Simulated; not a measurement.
# Cost against accuracy in the optics of Ti2CF2 (model structure)

Aim: to see which settings the spectrum of Ti2CF2 (model structure) depends on, and what each costs. The structure is a model built here, which may or may not match a known phase.

Program: an electronic-structure code. Level of theory: DFT, PBE, plane-wave PAW, default files, scalar-relativistic, independent-particle optical response without local fields. Results are calculated unless marked as measured.

### 1. The starting structure

The cell holds 5 atoms: 2 Ti, 2 F and 1 C. Cell: a = 2.797 Å, b = 2.797 Å, c = 33.401 Å, α = 90.0°, β = 90.0°, γ = 120.0°. All Cl replaced by F in a single layer of Ti2CCl2. Vacuum lies along c. The height across the vacuum is the one that the program set for its solve, not the one typed.

### 2. Relaxation

The structure was built or cut out here, so it is relaxed before any spectrum is computed.

This step: DFT, PBE, plane-wave PAW, default files, scalar-relativistic, relaxation.

File input.yaml:

```yaml
crystal:
  lattice:
    - [2.79723314, 0.0, 0.0]
    - [-1.39861657, 2.42247496, 0.0]
    - [0.0, 0.0, 21.54955126]
  atoms:
    - { symbol: Ti, position: [0.0, 0.0, 0.54366891] }
    - { symbol: Ti, position: [0.66666667, 0.33333333, 0.45633109] }
    - { symbol: F, position: [0.0, 0.0, 0.38862038] }
    - { symbol: F, position: [0.66666667, 0.33333333, 0.61137962] }
    - { symbol: C, position: [0.33333333, 0.66666667, 0.5] }
  periodic: [true, true, false]
kpoints:
  mp_grid: { grid: [11, 11, 1] }
scf:
  occupations: { method: fermi_dirac, width: 0.05 }
hamiltonian:
  xc: pbe
  pseudopotentials: { kind: paw }
output:
  forces: true
  stress: true
relax:
  f_tol: 0.02
  max_steps: 50
  cell: {}
```

Command:

```console
> dft run input.yaml --threads 4 --pin off --max-ram 8192MiB --backend cpu --events-out ev --progress --plain --runs-dir out
```

Numbers of over 12 decimals in the logs are rounded to 6 here.

The log of the run:

```text
[...]
cell:  # Å, volume = 269.7005 Å³
    - [3.053498, 0, 0]
    - [-1.526749, 2.644407, 0]
    - [0, 0, 33.400723]
  atoms:
    - { symbol: Ti, position: [4.810966401440582e-18, -1.2952602009105532e-17, 0.356666] }
    - { symbol: Ti, position: [0.666667, 0.333333, 0.288516] }
    - { symbol: F, position: [4.810966401440593e-18, -1.2952602009105542e-17, 0.251003] }
    - { symbol: F, position: [0.666667, 0.333333, 0.394180] }
    - { symbol: C, position: [0.333333, 0.666667, 0.322591] }
[key lines of the parts left out:]
SCF converged after 7 iterations
Free energy (F): -6872.485611 eV
Fermi energy:    -4.779454 eV
P = ½ c Tr σ = 0.0099 N/m
```

Run time: 13 s. Hardware: 4 threads of AMD EPYC 7R13 (Zen 3), shared host; peak memory 0.71 GiB.

With the open boundary the program solves in a cell lengthened to 33.4 Å along the normal; volumes below are of that cell.

Step by step:

```csv
step,energy less that of the first step (eV),largest force component (eV/Å),volume (Å³)
1,0.0000,12.0308,226.33
2,-3.1112,3.4714,249.34
3,-3.5516,0.9743,258.30
4,-3.6104,0.0878,265.96
5,-3.6131,0.0069,264.84
6*,-3.7090,0.0144,264.84
7,-3.7148,0.0647,269.99
8,-3.7156,0.0075,269.70
9*,-3.7193,0.0070,269.70
```

Relaxation steps marked * repeat the geometry before them on a plane-wave basis chosen anew for their cell, so energy and pressure can jump there.

The run keeps the 12 symmetry operations that it works with, so distortions that break them were not tested.

```csv
cell as run,before,after,change
a (Å),2.797,3.053,+9.2 %
b (Å),2.797,3.053,+9.2 %
```

The atoms that moved most (Å, along periodic axes as changes of fractional coordinates times the final cell, across vacuum about the mean position):

```csv
atom,dx,dy,dz,length
Ti1,0.000,0.000,0.197,0.197
Ti2,0.000,0.000,-0.197,0.197
F3,0.000,0.000,0.009,0.009
F4,0.000,0.000,-0.009,0.009
```

The relaxation ends with a largest force component of 0.0070 eV/Å.

### 3. Spectrum

The spectrum is a sum over vertical transitions between filled and empty bands at the fixed density, so many empty bands are needed.

This step: DFT, PBE, plane-wave PAW, default files, scalar-relativistic, independent-particle optical response without local fields.

File input.yaml:

```yaml
crystal:
  lattice:
    - [3.0534981321, 0.0, 0.0]
    - [-1.526749066, 2.6444069528, 0.0]
    - [0.0, 0.0, 19.78]
  atoms:
    - { symbol: Ti, position: [0.0, 0.0, 0.5575391489] }
    - { symbol: Ti, position: [0.6666666667, 0.3333333333, 0.4424608511] }
    - { symbol: F, position: [0.0, 0.0, 0.3791148915] }
    - { symbol: F, position: [0.6666666667, 0.3333333333, 0.6208851085] }
    - { symbol: C, position: [0.3333333333, 0.6666666667, 0.5] }
kpoints:
  mp_grid: { grid: [13, 13, 1] }
scf:
  occupations: { method: fermi_dirac, width: 0.05 }
hamiltonian:
  xc: pbe
  pseudopotentials: { kind: paw }
output:
  optics:
    e_range: [0, 20]
    de: 0.05
    sigma: 0.1
    drude_damping: 0.05
    nscf_kmesh: { grid: [18, 18, 1] }
    bands: { spectra_wanted_up_to: 20 }
```

The log of the run:

```text
[...]
Crystal: 5 atoms, lattice volume = 159.717 Å³
Basis set: ecut = 420 eV, 3127 PW (Γ)
Bands: 26, of which v1, the nominal top of the filled ones, is band 21 counted from 1 (20 counted from 0)
[...]
k-points: 21 of 169
[...]
SCF 1 converged in 10 iterations: F = -6872.477053 eV  dr2 = 1.40e-12
[...]
SCF converged after 10 iterations
Free energy (F): -6872.477053 eV
[...]
Fermi energy:    0.959674 eV
[...]
(head of the table of spectra)
# intraband_term = drude
# n_periodic_directions = 2
# eps1_interband_at_0(xx yy zz xy xz yz) = 117.408218 117.408218 4.401175 0.000000 0.000000 0.000000
# eps1_interband_at_0_completed(xx yy zz) = 117.437168 117.437168 4.430100
# k_sum = mesh_cells
# eps2_relative_error = 0.0019
# drude_weight_relative_error = 0.0052
# eps1_interband_at_0_relative_error = 0.0105
# f_sum_interband_n_eff(xx yy zz) = 23.016647 23.016647 23.990256
# f_sum_interband_n_eff_momentum_only(xx yy zz) = 18.319762 18.319762 19.112676
# fermi_ev = 0.976702
# fermi_mp_grid = 18 18 1
# fermi_mp_shift = 0 0 0
# occupation_method = fermi_dirac
# smearing_width_ev = 5e-2
# drude_damping_ev = 5e-2
# drude_plasma_energy_squared_ev2(xx yy zz xy xz yz) = 8.610369 8.610369 0.000000 0.000000 0.000000 0.000000
# drude_plasma_energy_ev(xx yy zz) = 2.934343 2.934343 0.000000
# f_sum_intraband_n_eff(xx yy zz) = 0.997377 0.997377 0.000000
# f_sum_n_eff(xx yy zz) = 24.014024 24.014024 23.990256 of n_electrons = 42.000000
```

Elapsed: 32 s, on 4 threads; peak memory 1.4 GiB.

This run has no spin polarisation, although Ti can carry a moment.

This step gave:

```
strongest absorbance peak                           : 5.403 eV
peak absorbance                                     : 26.37 %
bands summed                                        : 84
spectra valid up to                                 : 27.90 eV
program's estimate of the k-sum error in Im epsilon : 0.19 %
electrons in the f-sum                              : 24.01
```

The absorbance of the free sheet, E ∥ x or y has structure finer than the step of the table below, so its rows give means over 0.5 eV, whole bins alone (the curve runs from 0.3 to 20 eV). Peaks (eV: height): 5.40: 26.4, 8.65: 23.7, 13.85: 8.38, 19.45: 8.21.

The absorbance of the free sheet, E ∥ x or y by photon energy; means over each step:

```csv
photon energy (eV),"absorbance of the free sheet, E ∥ x or y (%)"
1.0,1.39
1.5,1.19
2.0,2.65
2.5,2.74
3.0,3.05
3.5,1.94
4.0,2.48
4.5,5.95
5.0,10.7
5.5,22.9
6.0,7.12
6.5,7.74
7.0,6.40
7.5,4.55
8.0,9.30
8.5,18.2
9.0,11.5
9.5,4.95
10.0,3.97
10.5,5.01
11.0,5.39
11.5,7.43
12.0,7.39
12.5,7.10
13.0,7.07
13.5,7.06
14.0,7.24
14.5,6.78
15.0,5.66
15.5,5.49
16.0,5.37
16.5,6.32
17.0,7.00
17.5,6.48
18.0,6.74
18.5,7.10
19.0,7.25
19.5,7.26
```

### 4. Open boundary along the normal

A sheet's results per area should not hang on the cell's height; this step tests that.

Edit input.yaml of step 3 so:

```diff
@@ -11,2 +11,3 @@
     - { symbol: C, position: [0.3333333333, 0.6666666667, 0.5] }
+  periodic: [true, true, false]
 kpoints:
```

The log of the run:

```text
[...]
Crystal: 5 atoms, lattice volume = 269.407 Å³
Basis set: ecut = 420 eV, 5235 PW (Γ)
Bands: 26, of which v1, the nominal top of the filled ones, is band 21 counted from 1 (20 counted from 0)
[...]
k-points: 21 of 169
[...]
SCF 1 converged in 10 iterations: F = -6872.477276 eV  dr2 = 1.51e-12
[...]
SCF converged after 10 iterations
Free energy (F): -6872.477276 eV
[...]
Fermi energy:    -4.823422 eV
[...]
(head of the table of spectra)
# intraband_term = drude
# n_periodic_directions = 2
[...]
# eps1_interband_at_0_completed(xx yy zz) = 70.023864 70.023864 3.033492
# k_sum = mesh_cells
# eps2_relative_error = 0.0019
# drude_weight_relative_error = 0.0053
# eps1_interband_at_0_relative_error = 0.0106
# f_sum_interband_n_eff(xx yy zz) = 23.573443 23.573443 24.401939
# f_sum_interband_n_eff_momentum_only(xx yy zz) = 18.695195 18.695195 19.387576
# fermi_ev = -4.806395
# fermi_mp_grid = 18 18 1
# fermi_mp_shift = 0 0 0
# occupation_method = fermi_dirac
# smearing_width_ev = 5e-2
# drude_damping_ev = 5e-2
[...]
# drude_plasma_energy_ev(xx yy zz) = 2.259410 2.259410 0.000000
# f_sum_intraband_n_eff(xx yy zz) = 0.997436 0.997436 0.000000
# f_sum_n_eff(xx yy zz) = 24.570879 24.570879 24.401939 of n_electrons = 42.000000
```

Run time: 63 s. Hardware: 4 threads; peak memory 1.8 GiB; 3.9 min of CPU time.

This step gave:

```
bands summed           : 112
spectra valid up to    : 29.02 eV
electrons in the f-sum : 24.57
```

The absorbance of the free sheet has structure finer than the step of the table below, so its rows give means over 0.5 eV, whole bins alone (the curve runs from 0.3 to 20 eV). Peaks (eV: height): base run 5.40: 26.4, 8.65: 23.7, 13.85: 8.38, 19.45: 8.21; open boundary along the normal 5.40: 26.4, 8.65: 23.7, 13.85: 8.32.

The runs together. The absorbance of the free sheet by photon energy; means over each step:

```csv
photon energy (eV),base run (%),open boundary along the normal (%)
1.0,1.39,1.39
1.5,1.19,1.19
2.0,2.65,2.65
2.5,2.74,2.74
3.0,3.05,3.05
3.5,1.94,1.93
4.0,2.48,2.48
4.5,5.95,5.95
5.0,10.7,10.7
5.5,22.9,22.9
6.0,7.12,7.12
6.5,7.74,7.74
7.0,6.40,6.40
7.5,4.55,4.54
8.0,9.30,9.30
8.5,18.2,18.2
9.0,11.5,11.5
9.5,4.95,4.93
10.0,3.97,3.97
10.5,5.01,5.03
11.0,5.39,5.32
11.5,7.43,7.46
12.0,7.39,7.50
12.5,7.10,7.00
13.0,7.07,7.01
13.5,7.06,7.07
14.0,7.24,7.45
14.5,6.78,6.72
15.0,5.66,5.44
15.5,5.49,5.62
16.0,5.37,5.52
16.5,6.32,6.08
17.0,7.00,7.07
17.5,6.48,6.64
18.0,6.74,6.82
18.5,7.10,6.91
19.0,7.25,6.89
19.5,7.26,7.58
```

The strongest peak stays at 5.40 eV, at 2.0 times the base run's time.

### 5. Line width, 0.2 eV

Only the lines' width or shape changes, not the transitions.

Edit input.yaml of step 4 so:

```diff
@@ -11,3 +11,2 @@
     - { symbol: C, position: [0.3333333333, 0.6666666667, 0.5] }
-  periodic: [true, true, false]
 kpoints:
@@ -23,3 +22,3 @@
     de: 0.05
-    sigma: 0.1
+    sigma: 0.2
     drude_damping: 0.05
```

The log of the run:

```text
[...]
Crystal: 5 atoms, lattice volume = 159.717 Å³
Basis set: ecut = 420 eV, 3127 PW (Γ)
Bands: 26, of which v1, the nominal top of the filled ones, is band 21 counted from 1 (20 counted from 0)
[...]
k-points: 21 of 169
[...]
SCF 1 converged in 10 iterations: F = -6872.477053 eV  dr2 = 1.40e-12
[...]
SCF converged after 10 iterations
Free energy (F): -6872.477053 eV
[...]
Fermi energy:    0.959674 eV
[...]
(head of the table of spectra)
# intraband_term = drude
# n_periodic_directions = 2
[...]
# eps1_interband_at_0_completed(xx yy zz) = 69.122176 69.122176 4.437163
# k_sum = mesh_cells
# eps2_relative_error = 0.0011
# drude_weight_relative_error = 0.0053
# eps1_interband_at_0_relative_error = 0.0132
# f_sum_interband_n_eff(xx yy zz) = 23.173923 23.173923 24.100235
# f_sum_interband_n_eff_momentum_only(xx yy zz) = 18.425462 18.425462 19.184901
# fermi_ev = 0.976702
# fermi_mp_grid = 18 18 1
# fermi_mp_shift = 0 0 0
# occupation_method = fermi_dirac
# smearing_width_ev = 5e-2
# drude_damping_ev = 5e-2
[...]
# drude_plasma_energy_ev(xx yy zz) = 2.934320 2.934320 0.000000
# f_sum_intraband_n_eff(xx yy zz) = 0.997362 0.997362 0.000000
# f_sum_n_eff(xx yy zz) = 24.171285 24.171285 24.100235 of n_electrons = 42.000000
```

Elapsed: 31 s, on 4 threads; peak memory 1.4 GiB; 2 min of CPU time.

This step gave:

| Quantity | Value |
| --- | --- |
| strongest absorbance peak | 5.429 eV |
| peak absorbance | 24.24 % |
| bands summed | 85 |
| spectra valid up to | 27.85 eV |
| program's estimate of the k-sum error in Im epsilon | 0.11 % |
| electrons in the f-sum | 24.17 |

The absorbance of the free sheet has structure finer than the step of the table below, so its rows give means over 0.5 eV, whole bins alone (the curve runs from 0.3 to 20 eV). Peaks (eV: height): base run 5.40: 26.4, 8.65: 23.7, 13.85: 8.38, 19.45: 8.21; line width, 0.2 eV 5.45: 24.2, 8.65: 20.0, 19.30: 7.86.

The runs together. Table of absorbance of the free sheet by photon energy; means over each step:

```csv
photon energy (eV),base run (%),"line width, 0.2 eV (%)"
1.0,1.39,1.53
1.5,1.19,1.23
2.0,2.65,2.56
2.5,2.74,2.81
3.0,3.05,2.98
3.5,1.94,1.99
4.0,2.48,2.66
4.5,5.95,5.78
5.0,10.7,11.4
5.5,22.9,21.7
6.0,7.12,8.31
6.5,7.74,7.61
7.0,6.40,6.36
7.5,4.55,4.76
8.0,9.30,9.38
8.5,18.2,17.6
9.0,11.5,12.1
9.5,4.95,5.12
10.0,3.97,4.05
10.5,5.01,4.94
11.0,5.39,5.46
11.5,7.43,7.33
12.0,7.39,7.45
12.5,7.10,7.16
13.0,7.07,7.04
13.5,7.06,7.12
14.0,7.24,7.17
14.5,6.78,6.70
15.0,5.66,5.75
15.5,5.49,5.49
16.0,5.37,5.43
16.5,6.32,6.30
17.0,7.00,6.91
17.5,6.48,6.52
18.0,6.74,6.77
18.5,7.10,7.05
19.0,7.25,7.28
19.5,7.26,7.26
```

The strongest peak goes from 5.40 to 5.43 eV, at about the same cost.

### 6. Biaxial strain, x +6.0 %, y +6.0 %

Deforming the cell changes overlaps and with them gaps and oscillator strengths.

Edit input.yaml of step 5 so:

```diff
@@ -2,4 +2,4 @@
   lattice:
-    - [3.0534981321, 0.0, 0.0]
-    - [-1.526749066, 2.6444069528, 0.0]
+    - [3.23670802, 0.0, 0.0]
+    - [-1.61835401, 2.8030713699, 0.0]
     - [0.0, 0.0, 19.78]
@@ -12,3 +12,3 @@
 kpoints:
-  mp_grid: { grid: [13, 13, 1] }
+  mp_grid: { grid: [12, 12, 1] }
 scf:
@@ -22,3 +22,3 @@
     de: 0.05
-    sigma: 0.2
+    sigma: 0.1
     drude_damping: 0.05
```

The log of the run:

```text
[...]
Crystal: 5 atoms, lattice volume = 179.458 Å³
Basis set: ecut = 420 eV, 3595 PW (Γ)
Bands: 26, of which v1, the nominal top of the filled ones, is band 21 counted from 1 (20 counted from 0)
[...]
k-points: 19 of 144
[...]
SCF 1 converged in 10 iterations: F = -6872.015518 eV  dr2 = 3.64e-12
[...]
SCF converged after 10 iterations
Free energy (F): -6872.015518 eV
[...]
Fermi energy:    0.176198 eV
[...]
(head of the table of spectra)
# intraband_term = drude
# n_periodic_directions = 2
[...]
# eps1_interband_at_0_completed(xx yy zz) = 118.777154 118.777154 4.445522
# k_sum = mesh_cells
# eps2_relative_error = 0.0016
# drude_weight_relative_error = 0.0013
# eps1_interband_at_0_relative_error = 0.0100
# f_sum_interband_n_eff(xx yy zz) = 23.266246 23.266246 23.788857
# f_sum_interband_n_eff_momentum_only(xx yy zz) = 18.653448 18.653448 19.104604
# fermi_ev = 0.169880
# fermi_mp_grid = 18 18 1
# fermi_mp_shift = 0 0 0
# occupation_method = fermi_dirac
# smearing_width_ev = 5e-2
# drude_damping_ev = 5e-2
[...]
# drude_plasma_energy_ev(xx yy zz) = 2.445679 2.445679 0.000000
# f_sum_intraband_n_eff(xx yy zz) = 0.778482 0.778482 0.000000
# f_sum_n_eff(xx yy zz) = 24.044728 24.044728 23.788857 of n_electrons = 42.000000
```

It took 35 s on 4 threads; peak memory 1.4 GiB; 2.2 min of CPU time.

Read-outs, printed or worked out from the files:

- strongest absorbance peak: 4.631 eV
- peak absorbance: 34.28 %
- bands summed: 89
- spectra valid up to: 26.88 eV
- program's estimate of the k-sum error in Im epsilon: 0.16 %
- electrons in the f-sum: 24.04

The atoms keep their fractional positions in the strained cell; they aren't relaxed.

The absorbance of the free sheet has structure finer than the step of the table below, so its rows give means over 0.5 eV, whole bins alone (the curve runs from 0.3 to 20 eV). Peaks (eV: height): base run 5.40: 26.4, 8.65: 23.7, 13.85: 8.38, 19.45: 8.21; biaxial strain, x +6.0 %, y +6.0 % 4.65: 34.0, 7.50: 18.8, 15.60: 7.86.

The runs together. Table of absorbance of the free sheet by photon energy; means over each step:

```csv
photon energy (eV),base run (%),"biaxial strain, x +6.0 %, y +6.0 % (%)"
1.0,1.39,1.18
1.5,1.19,1.68
2.0,2.65,3.22
2.5,2.74,2.46
3.0,3.05,2.61
3.5,1.94,2.17
4.0,2.48,5.15
4.5,5.95,20.9
5.0,10.7,8.10
5.5,22.9,6.82
6.0,7.12,7.51
6.5,7.74,4.51
7.0,6.40,7.56
7.5,4.55,17.2
8.0,9.30,9.91
8.5,18.2,4.05
9.0,11.5,4.40
9.5,4.95,4.55
10.0,3.97,5.61
10.5,5.01,6.53
11.0,5.39,5.89
11.5,7.43,5.74
12.0,7.39,6.69
12.5,7.10,6.55
13.0,7.07,6.33
13.5,7.06,5.91
14.0,7.24,4.74
14.5,6.78,4.77
15.0,5.66,6.01
15.5,5.49,7.03
16.0,5.37,6.09
16.5,6.32,5.25
17.0,7.00,5.98
17.5,6.48,6.13
18.0,6.74,6.40
18.5,7.10,6.44
19.0,7.25,5.48
19.5,7.26,5.27
```

The strongest peak, at 5.40 eV before, now lies at 4.63 eV, at about the same cost.

(Part 1 of 2 ends here.)

[Logs are printed without paths, hosts, clocks, repeated set-up lines and the standing remarks that a program may print on its own settings, such as how far it seeks lower states.]

[Hosts, paths, dates, database ids (printed as entryN), source tags and the programs' standing remarks are cut or masked in the printed files.]
